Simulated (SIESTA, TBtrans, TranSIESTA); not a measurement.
# Transport through 1,5-pentanedithiolate between adatoms on two Au(111) faces, 3 x 3 cell (relaxed at zero bias, lead layers held), part 2 of 4

The experiment to be met: conductance 8.3e-4 G₀ ± 6.5e-5 at 300 K (scanning-tunnelling-microscope break junction, peak of the conductance histogram; Charge Transport in Single Au|Alkanedithiol|Au Junctions: Coordination Geometries and Conformational Degrees of Freedom (2008), arxiv:0802.2407). Aim: how much does the transmission of 1,5-pentanedithiolate between adatoms on two Au(111) faces, 3 x 3 cell (relaxed at zero bias, lead layers held) hang on the level of theory, and what does each level cost? The current runs along the third cell vector; the first and last atoms are layers of the leads.

SIESTA 5.4.2, TBtrans 5.4.2 and TranSIESTA 5.4.2; PBE, numerical atomic orbitals (DZP, SZP on the leads), PseudoDojo norm-conserving files converted to PSML; other levels are named step by step (the session's first sound run).

So far. Step 2 (Relaxation with the leads held): The path lists 10 of the run's 22 geometries, picked evenly, with step numbers rebuilt afterwards that can be off by one. From the first geometry to the last the energy changes by -0.490 eV. Step 3 (Bulk run of the lead): SIESTA lists orbital radii in bohr. The longest on the lead's atoms, 6.13 bohr, is 3.24 Å, so two such orbitals overlap up to 6.49 Å; the nearest atoms of layers two apart are 9.78 Å apart.

## Step 4: Self-consistent junction, 0 V, 91 atoms, case PBE, DZP, SZP on leads, periodic

This step: PBE, numerical atomic orbitals (DZP, SZP on the leads), PseudoDojo norm-conserving files converted to PSML; periodic run of the junction (SIESTA 5.4.2).

System of this step: 1,5-pentanedithiolate between adatoms on two Au(111) faces, 3 x 3 cell as built, then relaxed. The cell holds 91 atoms: 74 Au, 2 S, 10 H and 5 C. Cell: a = 8.846 Å, b = 8.846 Å, c = 30.014 Å, α = 90.0°, β = 90.0°, γ = 60.0°. Regions: left electrode layer, 27 atoms (27 Au); scattering region, 37 atoms (20 Au, 2 S, 10 H and 5 C); right electrode layer, 27 atoms (27 Au). The structure's axis is c.

The junction runs as a periodic cell, and its Hamiltonian is saved for the transmission.

Input file DEV.fdf:

```
SystemLabel DEV
NumberOfAtoms 91
NumberOfSpecies 4
%block ChemicalSpeciesLabel
  1 79 Au
  2 16 S
  3 1 H
  4 6 C
%endblock ChemicalSpeciesLabel
LatticeConstant 1.0 Ang
%block LatticeVectors
  8.845906 0.000000 0.000000
  4.422953 7.660779 0.000000
  0.000000 0.000000 30.014207
%endblock LatticeVectors
AtomicCoordinatesFormat Ang
%block AtomicCoordinatesAndAtomicSpecies
  0.000000 0.000000 1.203775 1
  1.474318 2.553593 1.203775 1
  2.948635 5.107186 1.203775 1
  2.948635 0.000000 1.203775 1
  4.422953 2.553593 1.203775 1
  5.897271 5.107186 1.203775 1
  5.897271 0.000000 1.203775 1
  7.371588 2.553593 1.203775 1
  8.845906 5.107186 1.203775 1
  1.474318 0.851198 3.611326 1
  2.948635 3.404791 3.611326 1
  4.422953 5.958384 3.611326 1
  4.422953 0.851198 3.611326 1
  5.897271 3.404791 3.611326 1
  7.371588 5.958384 3.611326 1
  7.371588 0.851198 3.611326 1
  8.845906 3.404791 3.611326 1
  10.320223 5.958384 3.611326 1
  2.948635 1.702395 6.018877 1
  4.422953 4.255988 6.018877 1
  5.897271 6.809581 6.018877 1
  5.897271 1.702395 6.018877 1
  7.371588 4.255988 6.018877 1
  8.845906 6.809581 6.018877 1
  8.845906 1.702395 6.018877 1
  10.320223 4.255988 6.018877 1
  11.794541 6.809581 6.018877 1
  4.419356 2.518004 8.113251 1
  3.873517 4.762929 8.687651 2
  6.087721 4.818199 9.768829 3
[... 55 atom lines left out ...]
  5.897271 1.702395 28.810432 1
  7.371588 4.255988 28.810432 1
  8.845906 6.809581 28.810432 1
  8.845906 1.702395 28.810432 1
  10.320223 4.255988 28.810432 1
  11.794541 6.809581 28.810432 1
%endblock AtomicCoordinatesAndAtomicSpecies
XC.Functional GGA
XC.Authors PBE
PAO.BasisSize DZP
PAO.EnergyShift 0.01 Ry
PAO.SplitNorm 0.15
Mesh.Cutoff 300 Ry
ElectronicTemperature 300 K
Spin non-polarized
MaxSCFIterations 200
SCF.MustConverge true
SCF.DM.Tolerance 0.0001
SCF.H.Tolerance 0.001 eV
SCF.Mixer.Method Pulay
SCF.Mixer.Weight 0.05
SCF.Mixer.History 10
WriteMullikenPop 1
%block PAO.BasisSizes
  Au SZP
%endblock PAO.BasisSizes
%block kgrid.MonkhorstPack
  4 0 0 0.0
  0 4 0 0.0
  0 0 2 0.0
%endblock kgrid.MonkhorstPack
%block TS.Elecs
  Left
  Right
%endblock TS.Elecs
%block TS.Elec.Left
  HS ELEC.TSHS
  chemical-potential Left
  semi-inf-direction -A3
  electrode-position 1
  bulk false
  Eta 0.0001 eV
  Out-of-core true
  tbt.Out-of-core false
%endblock TS.Elec.Left
%block TS.Elec.Right
  HS ELEC.TSHS
  chemical-potential Right
  semi-inf-direction +A3
  electrode-position end -1
  bulk false
  Eta 0.0001 eV
  Out-of-core true
  tbt.Out-of-core false
%endblock TS.Elec.Right
%block TS.ChemPots
  Left
  Right
%endblock TS.ChemPots
%block TS.ChemPot.Left
  mu V/2
  contour.eq
    begin
      C-Left
      T-Left
    end
%endblock TS.ChemPot.Left
%block TS.Contour.C-Left
  part circle
  from -130.0 eV + V/2 to -10 kT + V/2
  points 40
  method g-legendre
%endblock TS.Contour.C-Left
%block TS.Contour.T-Left
  part tail
  from prev to inf
  points 10
  method g-fermi
%endblock TS.Contour.T-Left
%block TS.ChemPot.Right
  mu -V/2
  contour.eq
    begin
      C-Right
      T-Right
    end
%endblock TS.ChemPot.Right
%block TS.Contour.C-Right
  part circle
  from -130.0 eV - V/2 to -10 kT - V/2
  points 40
  method g-legendre
%endblock TS.Contour.C-Right
%block TS.Contour.T-Right
  part tail
  from prev to inf
  points 10
  method g-fermi
%endblock TS.Contour.T-Right
TS.Elecs.Neglect.Principal true
TS.Contours.Eq.Pole 2.5 eV
%block TS.Contours.nEq
  neq
%endblock TS.Contours.nEq
%block TS.Contour.nEq.neq
  part line
  from -|V|/2 - 5 kT to |V|/2 + 5 kT
  delta 0.02 eV
  method mid-rule
%endblock TS.Contour.nEq.neq
SaveElectrostaticPotential true
DM.UseSaveDM true
SolutionMethod diagon
TS.HS.Save true
```

Started as:

```console
OMP_NUM_THREADS=1 mpirun -n 8 siesta DEV.fdf > periodic.scf0.out
```

Log:

```text
[set-up: chosen lines alone; mixer, timer, moment and ruler lines and repeats of a warning are left out throughout]
                           *  WELCOME TO SIESTA  *
reinit: Reading from file DEV.fdf
reinit: System Label: DEV
Semicore shell(s) with  8 electrons included in the valence for Au
# WARNING: This information might be incomplete!
siesta: System type = bulk
initatomlists: Number of atoms, orbitals, and projectors:     91  1103  1976
redata: Spin configuration                          = none
redata: Mesh Cutoff                                 =   300.0000 Ry
redata: Max. number of SCF Iter                     =      200
Total number of electrons:  1448.000000
siesta: k-grid: Number of k-points = 23
Attempting to read DM from file... Failed...
InitMesh: MESH = 80 x 80 x 320 = 2048000
InitMesh: Mesh cutoff (required, used) =   300.000   301.395 Ry
[...]
iscf     Eharris(eV)        E_KS(eV)     FreeEng(eV)     dDmax    Ef(eV) dHmax(eV)
   scf:    1  -298565.677131  -299382.851669  -299382.899040  1.722466  0.327090 60.425347
   scf:    2  -296800.162145  -298996.103762  -298996.193844  0.636164 -0.403350 88.662473
   scf:    3  -299378.998538  -299724.745010  -299724.808823  0.639785 -0.337419 28.341371
   scf:    4  -299693.938575  -299743.801947  -299743.866380  0.065563 -0.736246 27.946146
   scf:    5  -299815.244940  -299798.815537  -299798.903901  0.037109 -0.947495 11.836368
   scf:    6  -299852.033011  -299837.839098  -299837.908624  0.233736 -1.931376 10.035860
   scf:    7  -299855.418139  -299848.309355  -299848.378395  0.110988 -2.348273 10.336583
   scf:    8  -299862.309370  -299858.303050  -299858.373179  0.130650 -2.422425  3.206016
   scf:    9  -299859.490310  -299859.147477  -299859.213500  0.041404 -2.444458  3.440662
   scf:   10  -299860.123413  -299859.988183  -299860.053259  0.024115 -2.420487  0.965009
   scf:   11  -299859.847889  -299859.949108  -299860.014767  0.010726 -2.428247  1.353563
   scf:   12  -299860.138517  -299860.083772  -299860.149022  0.019989 -2.385875  0.487714
   scf:   13  -299860.098634  -299860.101393  -299860.166725  0.003737 -2.373840  0.115772
   scf:   14  -299860.105349  -299860.104003  -299860.169308  0.000791 -2.377759  0.114844
   scf:   15  -299860.110206  -299860.107949  -299860.173128  0.002267 -2.375638  0.102741
   scf:   16  -299860.108911  -299860.109538  -299860.174594  0.002298 -2.369057  0.068629
   scf:   17  -299860.110219  -299860.109956  -299860.175021  0.000721 -2.369319  0.039190
   scf:   18  -299860.110261  -299860.110153  -299860.175264  0.000568 -2.369322  0.014968
   scf:   19  -299860.110357  -299860.110260  -299860.175400  0.000613 -2.368796  0.008925
   scf:   20  -299860.110346  -299860.110305  -299860.175464  0.000412 -2.368415  0.007991
   scf:   21  -299860.110334  -299860.110321  -299860.175494  0.000211 -2.368358  0.005973
   scf:   22  -299860.110329  -299860.110326  -299860.175517  0.000226 -2.368343  0.001881
   scf:   23  -299860.110321  -299860.110324  -299860.175523  0.000065 -2.368318  0.001339
   scf:   24  -299860.110323  -299860.110323  -299860.175524  0.000015 -2.368345  0.001199
   scf:   25  -299860.110321  -299860.110322  -299860.175525  0.000044 -2.368509  0.000574
SCF Convergence by DM+H criterion
max |DM_out - DM_in|         :     0.0000441332
max |H_out - H_in|      (eV) :     0.0005735772
SCF cycle converged after 25 iterations
[...]
siesta: E_KS(eV) =          -299860.1103
[...]
Max    1.341997    constrained
[...]
[... cut ...]
[...]
siesta: Final energy (eV):
siesta:  Band Struct. =  -48005.998359
siesta:       Kinetic =   86158.528673
siesta:       Hartree =  729791.831084
siesta:         Edftu =       0.000000
siesta:       Eso     =       0.000000
siesta:    Ext. field =       0.000000
siesta:         Exch. =  -49829.582012
siesta:         Corr. =   -3091.316341
siesta:     Bulk bias =       0.000000
siesta:   Exch.-corr. =  -52920.898353
siesta:  Ion-electron =-1555595.514118
siesta:       Ion-ion =  492705.942392
siesta:       Ekinion =       0.000000
siesta: D3 dispersion =       0.000000
siesta:         Total = -299860.110322
siesta:         Fermi =      -2.368509
[...]
WARNING: BASIS_ENTHALPY and BASIS_HARRIS_ENTHALPY files are deprecated. They will be removed in future releases.
[...]
dhscf: Vacuum level (max, mean) =    1.683635    1.292460 eV
[...]
Job completed
Job completed
```

The job ended after 18 min (8 MPI ranks of Arm Neoverse N1, shared host; peak memory 2.1 GiB).

Numbers from this step:

```
free energy  : -299860.1755 eV
Fermi energy : -2.369 eV
orbitals     : 1103
```

This run is periodic; the leads' self-energies come in only at the next step. The largest force on an atom between the electrode layers is 1.7 eV/Å; atoms there that the relaxation held count too.

## Step 5: T(E) at 0 V, 91 atoms, case PBE, DZP, SZP on leads, periodic

This step: PBE, numerical atomic orbitals (DZP, SZP on the leads), PseudoDojo norm-conserving files converted to PSML; Hamiltonian of the periodic cell between leads' self-energies (TBtrans 5.4.2).

T(E) comes from the Green function of the saved Hamiltonian with both leads attached, energy by energy.

Input file TBT.fdf:

```
TS.Voltage 0 eV
TBT.HS DEV.TSHS
%block TBT.k
  4 0 0 0.0
  0 4 0 0.0
  0 0 1 0.0
%endblock TBT.k
%block TBT.Contour.line
  from -1.02 eV to 1.02 eV
  delta 0.04 eV
  method mid-rule
%endblock TBT.Contour.line
TBT.T.Bulk true
TBT.DOS.Gf true
TBT.T.Eig 3
TBT.Elecs.Eta 0.0001 eV
%include DEV.fdf
```

Started as:

```console
OMP_NUM_THREADS=1 mpirun -n 8 tbtrans TBT.fdf > periodic.tbt0.out
```

Log:

```text
[set-up: chosen lines alone; mixer, timer, moment and ruler lines and repeats of a warning are left out throughout]
                           *  WELCOME TO TBtrans  *
reinit: Reading from file TBT.fdf
reinit: System Label: DEV
tbt: Number of transport k-points = 10
tbt: Electronic temperature (reference)             =  300.0000 K
tbt: No applied bias
tbt:           >> Electrodes <<
tbt: >> Left
tbt:   Chemical shift                               =    0.000000 eV
tbt:   Electronic temperature                       =  300.000000 K
tbt:   Electrode self-energy imaginary Eta          =  0.1000E-03 eV
tbt: >> Right
tbt:   Chemical shift                               =    0.000000 eV
tbt:   Electronic temperature                       =  300.000000 K
tbt:   Electrode self-energy imaginary Eta          =  0.1000E-03 eV
ts:              >> TBtrans contour <<
 Left principal cell is perfect!
 Right principal cell is perfect!
Region (37): [A]-device
  [ 28 -- 64 ]
  [ 1 -- 27 ]
  [ 28 -- 35 ]
  [ 65 -- 91 ]
  [ 47 -- 64 ]
Region (3): [TRI] device region
tbt: [memory] sum of electrode and sparse: 29.036 MB
tbt: Estimated file size of DEV.TBT.nc: 2.170 MB
[...]
Currents (ensure entire Fermi function window):
Left -> Right, V [V] / I [A]:  0.00000     V /  0.00000     A
Left -> Right, V [V] / P [W]:  0.00000     V /  0.00000     W
```

Wall time 8.3 min (8 MPI ranks); peak memory 0.8 GiB.

This step gave:

* transmission at the Fermi level: 0.005061
* open channels of the lead: 7.685
* conductance: 0.005031 G₀
* thermopower: 8.364 μV/K

One spin. Table of transmission by energy, zero at the Fermi level:

```tsv
energy (eV)	transmission
-1.000	0.0651
-0.920	0.0534
-0.800	0.0366
-0.720	0.0278
-0.600	0.0181
-0.520	0.0137
-0.440	0.0105
-0.320	0.00745
-0.240	0.00634
-0.160	0.00577
-0.040	0.00526
0.000	0.00506
0.040	0.00482
0.160	0.00361
0.240	0.00334
0.320	0.00388
0.440	0.00508
0.480	0.00513
0.520	0.00503
0.600	0.00464
0.720	0.00402
0.800	0.00369
0.920	0.00329
1.000	0.00309
```

At the mean Fermi level; k in fractions of b1, b2. Transmission by k:

```tsv
k1	k2	weight	t
-0.25	-9.19e-18	0.125	0.004119
0	0	0.0625	0.01566
0.5	1.84e-17	0.0625	0.004399
-0.25	0.25	0.125	0.004492
0	0.25	0.125	0.004032
0.25	0.25	0.125	0.00411
0.5	0.25	0.125	0.005114
-0.25	0.5	0.125	0.004447
0	0.5	0.0625	0.003883
0.5	0.5	0.0625	0.004395
```

One spin. Table of open channels of the lead by energy, zero at the Fermi level:

```tsv
energy (eV)	open channels of the lead
-1.000	5.69
-0.920	5.69
-0.880	5.69
-0.800	5.69
-0.720	5.69
-0.640	5.81
-0.600	5.81
-0.520	5.81
-0.440	6.56
-0.360	6.56
-0.320	7.68
-0.240	7.68
-0.160	7.68
-0.120	7.68
-0.040	7.69
0.000	7.69
0.040	7.69
0.120	7.69
0.160	7.31
0.240	7.31
0.320	7.31
0.360	7.31
0.440	7.31
0.520	7.31
0.600	7.31
0.640	7.31
0.720	7.31
0.800	7.31
0.880	7.31
0.920	7.31
1.000	7.31
```

The eigenchannel transmission by energy, zero at the Fermi level:

```tsv
energy (eV)	channel 1	channel 2	channel 3
-1.000	0.0649	2.2e-4	2.8e-6
-0.920	0.0532	1.9e-4	2.9e-6
-0.880	0.0472	1.7e-4	2.9e-6
-0.800	0.0364	1.4e-4	3.0e-6
-0.720	0.0277	1.2e-4	3.0e-6
-0.640	0.0207	9.5e-5	3.0e-6
-0.600	0.0180	8.6e-5	3.1e-6
-0.520	0.0136	7.0e-5	3.1e-6
-0.440	0.0104	5.8e-5	3.3e-6
-0.360	0.00821	4.8e-5	3.5e-6
-0.320	0.00740	4.5e-5	3.7e-6
-0.240	0.00629	4.0e-5	4.2e-6
-0.160	0.00573	3.7e-5	4.8e-6
-0.120	0.00555	3.5e-5	5.0e-6
-0.040	0.00523	3.1e-5	5.4e-6
0.000	0.00503	2.9e-5	5.5e-6
0.040	0.00479	2.7e-5	5.7e-6
0.120	0.00418	2.3e-5	5.9e-6
0.160	0.00358	2.2e-5	5.8e-6
0.240	0.00332	1.7e-5	6.5e-6
0.320	0.00386	1.6e-5	6.4e-6
0.360	0.00436	1.5e-5	6.3e-6
0.440	0.00506	1.5e-5	6.3e-6
0.520	0.00501	1.4e-5	6.3e-6
0.600	0.00462	1.3e-5	6.2e-6
0.640	0.00440	1.3e-5	6.0e-6
0.720	0.00400	1.3e-5	5.7e-6
0.800	0.00367	1.4e-5	5.4e-6
0.880	0.00339	1.4e-5	5.0e-6
0.920	0.00327	1.4e-5	4.9e-6
1.000	0.00307	1.5e-5	4.5e-6
```

The conductance is 0.00503 G0. At the Fermi level one eigenchannel carries it, with T = 0.0050 (means over the transverse mesh). The thermopower is positive, since T(E) falls through the Fermi level. By hand: With G0 = 2e²/h = 77.48 µS, G = 0.00503 × 77.48 µS = 0.390 µS, a resistance of 2.57 MΩ a cell. Mott's formula S = −(π²k²T/3e) d ln T/dE has the factor 7.33 µV/K × eV at 300 K; T(−0.05 eV) = 0.005305 and T(+0.05 eV) = 0.004751 give a slope of -1.10 per eV and S ≈ 8.09 µV/K, against 8.36 from the full integral.

## Step 6: The junction at zero bias, 27 atoms, case leads gold chains, as built

This step: PBE, numerical atomic orbitals (DZP), PseudoDojo norm-conserving files converted to PSML; open system by non-equilibrium Green functions (TranSIESTA 5.4.2).

System of this step: 1,5-pentanedithiolate between two Au chains. The cell holds 27 atoms: 10 Au, 2 S, 10 H and 5 C. Cell: a = 11.955 Å, b = 12.387 Å, c = 32.228 Å, α = 90.0°, β = 90.0°, γ = 90.0°. Regions: left electrode layer, 3 atoms (3 Au); scattering region, 21 atoms (4 Au, 2 S, 10 H and 5 C); right electrode layer, 3 atoms (3 Au). Vacuum lies along a and b. The structure's axis is c.

Changed here: leads gold chains, as built. Chains are far cheaper leads than surfaces, but their narrow bands differ. The electrode was run again at this level first.

Input file DEV.fdf:

```
SystemLabel DEV
NumberOfAtoms 27
NumberOfSpecies 4
%block ChemicalSpeciesLabel
  1 79 Au
  2 16 S
  3 1 H
  4 6 C
%endblock ChemicalSpeciesLabel
LatticeConstant 1.0 Ang
%block LatticeVectors
  11.954651 0.000000 0.000000
  0.000000 12.386638 0.000000
  0.000000 0.000000 32.227762
%endblock LatticeVectors
AtomicCoordinatesFormat Ang
%block AtomicCoordinatesAndAtomicSpecies
  5.977326 6.193319 1.300000 1
  5.977326 6.193319 3.900000 1
  5.977326 6.193319 6.500000 1
  5.977326 6.193319 9.100000 1
  5.977326 6.193319 11.700000 1
  7.027755 8.257053 12.100123 2
  8.701228 7.364884 13.568529 3
  8.701007 9.136634 13.573392 3
  8.058506 8.250630 13.594491 4
  7.189257 8.248562 14.849127 4
  6.540861 7.363309 14.857068 3
  6.538064 9.131782 14.857353 3
  8.702657 9.132945 16.113880 3
  8.052536 8.249484 16.113881 4
  8.704651 7.367496 16.113884 3
  6.538066 9.131791 17.370405 3
  6.540855 7.363318 17.370693 3
  7.189255 8.248568 17.378634 4
  8.058501 8.250634 18.633271 4
  8.701003 9.136638 18.654372 3
  8.701223 7.364888 18.659234 3
  7.027747 8.257057 20.127637 2
  5.977326 6.193319 20.527762 1
  5.977326 6.193319 23.127762 1
  5.977326 6.193319 25.727762 1
  5.977326 6.193319 28.327762 1
  5.977326 6.193319 30.927762 1
%endblock AtomicCoordinatesAndAtomicSpecies
XC.Functional GGA
XC.Authors PBE
PAO.BasisSize DZP
PAO.EnergyShift 0.01 Ry
PAO.SplitNorm 0.15
Mesh.Cutoff 300 Ry
ElectronicTemperature 300 K
Spin non-polarized
MaxSCFIterations 200
SCF.MustConverge true
SCF.DM.Tolerance 0.002
SCF.H.Tolerance 0.03 eV
TS.SCF.DM.Tolerance 0.0001
TS.SCF.H.Tolerance 2.205e-04 Ry
SCF.Mixer.Method Pulay
SCF.Mixer.Weight 0.1
SCF.Mixer.History 10
WriteMullikenPop 1
%block kgrid.MonkhorstPack
  1 0 0 0.0
  0 1 0 0.0
  0 0 5 0.0
%endblock kgrid.MonkhorstPack
%block TS.Elecs
  Left
  Right
%endblock TS.Elecs
%block TS.Elec.Left
  HS ELEC.TSHS
  DM-init bulk
  chemical-potential Left
  semi-inf-direction -A3
  electrode-position 1
  bulk true
  Eta 0.0001 eV
  Out-of-core true
  tbt.Out-of-core false
%endblock TS.Elec.Left
%block TS.Elec.Right
  HS ELEC.TSHS
  DM-init bulk
  chemical-potential Right
  semi-inf-direction +A3
  electrode-position end -1
  bulk true
  Eta 0.0001 eV
  Out-of-core true
  tbt.Out-of-core false
%endblock TS.Elec.Right
%block TS.ChemPots
  Left
  Right
%endblock TS.ChemPots
%block TS.ChemPot.Left
  mu V/2
  contour.eq
    begin
      C-Left
      T-Left
    end
%endblock TS.ChemPot.Left
%block TS.Contour.C-Left
  part circle
  from -130.0 eV + V/2 to -10 kT + V/2
  points 40
  method g-legendre
%endblock TS.Contour.C-Left
%block TS.Contour.T-Left
  part tail
  from prev to inf
  points 10
  method g-fermi
%endblock TS.Contour.T-Left
%block TS.ChemPot.Right
  mu -V/2
  contour.eq
    begin
      C-Right
      T-Right
    end
%endblock TS.ChemPot.Right
%block TS.Contour.C-Right
  part circle
  from -130.0 eV - V/2 to -10 kT - V/2
  points 40
  method g-legendre
%endblock TS.Contour.C-Right
%block TS.Contour.T-Right
  part tail
  from prev to inf
  points 10
  method g-fermi
%endblock TS.Contour.T-Right
TS.Elecs.Neglect.Principal true
TS.Contours.Eq.Pole 2.5 eV
%block TS.Contours.nEq
  neq
%endblock TS.Contours.nEq
%block TS.Contour.nEq.neq
  part line
  from -|V|/2 - 5 kT to |V|/2 + 5 kT
  delta 0.02 eV
  method mid-rule
%endblock TS.Contour.nEq.neq
SaveElectrostaticPotential true
DM.UseSaveDM true
SolutionMethod transiesta
TS.Voltage 0 eV
TS.SCF.dQ.Converge false
TS.Contours.nEq.Eta 0.005 eV
```

Started as:

```console
OMP_NUM_THREADS=1 mpirun -n 8 siesta DEV.fdf > chain.scf0.out
```

Log:

```text
[...]
initatomlists: Number of atoms, orbitals, and projectors:     27   331   376
siesta: k-grid: Number of k-points = 3
ts: Voltage                                         =    0.0000 Volts
Attempting to read DM, EDM from TSDE file... Failed...
Attempting to read DM from file... Failed...
InitMesh: MESH = 128 x 144 x 360 = 6635520
[...]
iscf     Eharris(eV)        E_KS(eV)     FreeEng(eV)     dDmax    Ef(eV) dHmax(eV)
[...]
ts-scf:   11   -49258.751031   -49258.761367   -49258.761367  0.000279 -5.158633  0.007730
[...]
ts-q:   117.403    56.557     0.480    56.557     0.480 -0.796E-01
ts-scf:   14   -49258.754230   -49258.753837   -49258.753837  0.000014 -5.158633  0.000023
[...]
SCF Convergence by DM+H criterion
max |DM_out - DM_in|         :     0.0000136494
max |H_out - H_in|      (eV) :     0.0000229829
     Q(TS) - Q(dev)          :    -0.0795555456
SCF cycle converged after 14 iterations
Total charge                  [Q]  :    231.92044
Excess charge                [dQ]  : -7.95555E-02
siesta:         Total =  -41866.236268
siesta:         Fermi =      -5.158633
dhscf: Vacuum level (max, mean) =    0.112535   -0.206437 eV
Job completed
```

Elapsed: 38 s, on 8 MPI ranks; peak memory 2.3 GiB.

The open region is not held to a fixed charge; it ends 0.080 electron under neutrality, which can shift levels.

[end of part 2 of 4]

[Logs are printed without paths, hosts, clocks, repeated set-up lines and the standing remarks that a program may print on its own settings, such as how far it seeks lower states.]

[Hosts, paths, dates, database ids (printed as entryN), source tags and the programs' standing remarks are cut or masked in the printed files.]

[The hand estimate by Mott's formula is printed only where it lies within 25 % of the full integral.]
